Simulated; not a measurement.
## SnTe (Fm-3m): stress along the axis against strain, fitted and tested on a withheld row

The database entry behind the starting cell differs from later determinations by our own check (about 0.3 % short), so it need not match the best structure at ambient conditions.

System: SnTe (Fm-3m), 1 Sn and 1 Te in the cell. From the study “SnTe (Fm-3m) under uniaxial strain along [001]”.

Method: DFT PBEsol, scalar-relativistic, plane waves, PAW; PAW set soft_1. Settings shared by all rows: cutoff 420 eV. Spin-orbit coupling is left out, which can matter for the heavy elements here. The PAW files were made for PBE; the program adapts parts of them to the functional of the run, but their partial waves stay those of PBE, an approximation that was not tested in this session. Only the zone centre was solved, so an instability at another wavevector cannot show here.

Stress is positive in compression; energies are extrapolated to zero smearing, and E0 is that at rest; imaginary frequencies occur in the series; the edges not held and the atoms are relaxed in each cell.

The table, with one value held back:

```
strain (%)  stress along the axis (GPa)
        -4                         7.01
        -3                            ?
        -2                         3.11
        -1                         1.46
         0                         0.01
         1                        -1.28
         2                        -2.41
         3                        -3.39
         4                        -4.25
```

Q: Choose a law, fit it, and give the withheld stress along the axis (strain = -3 %).

**Law.** Hooke's law makes the stress proportional to the strain at first, and higher-order elasticity bends the line, so a cubic is fitted; stress is positive in compression. In symbols, σ = c0 + c1 x + c2 x² + c3 x³, x in %, with stress along the axis in GPa.

**Fit.** Least squares on 8 rows gives c0 = 0.006555, c1 = -1.3693, c2 = 0.085879 and c3 = -0.0023804.

| strain (%) | computed | fit | computed − fit |
| --- | --- | --- | --- |
| -4 | 7.01 | 7.010 | 0.000 |
| -2 | 3.11 | 3.108 | 0.002 |
| -1 | 1.46 | 1.464 | -0.004 |
| 0 | 0.01 | 0.007 | 0.003 |
| 1 | -1.28 | -1.279 | -0.001 |
| 2 | -2.41 | -2.408 | -0.002 |
| 3 | -3.39 | -3.393 | 0.003 |
| 4 | -4.25 | -4.249 | -0.001 |

The slope at zero strain gives a Young’s modulus of −100 c1 = 137 GPa along [001].

**Prediction.** At strain = -3 % the law predicts 4.952 GPa. The computed value is 4.95 GPa, within one unit of its last digit of the prediction. The row lies between fitted rows, so this is an interpolation. The miss is of the size of the rounding of the printed values.

Wall times in the study that this comes from, which may hold more runs than are used here (PBEsol, SnTe, 2 atoms, cutoff 420 eV), all on 4 threads of AMD EPYC (Zen 3), shared host:

| run | k-mesh | runs | wall time |
| --- | --- | --- | --- |
| cell relaxation | 10×10×10 | 1 | 11 s |
| cell relaxation | 12×12×12 | 9 | 7.7 to 24 s each |
| DFPT phonons | 12×12×12 | 9 | 36 to 86 s each |

[Logs are printed without paths, hosts, clocks, repeated set-up lines and the standing remarks that a program may print on its own settings, such as how far it seeks lower states.]

[Hosts, paths, dates, database ids (printed as entryN), source tags and the programs' standing remarks are cut or masked in the printed files.]
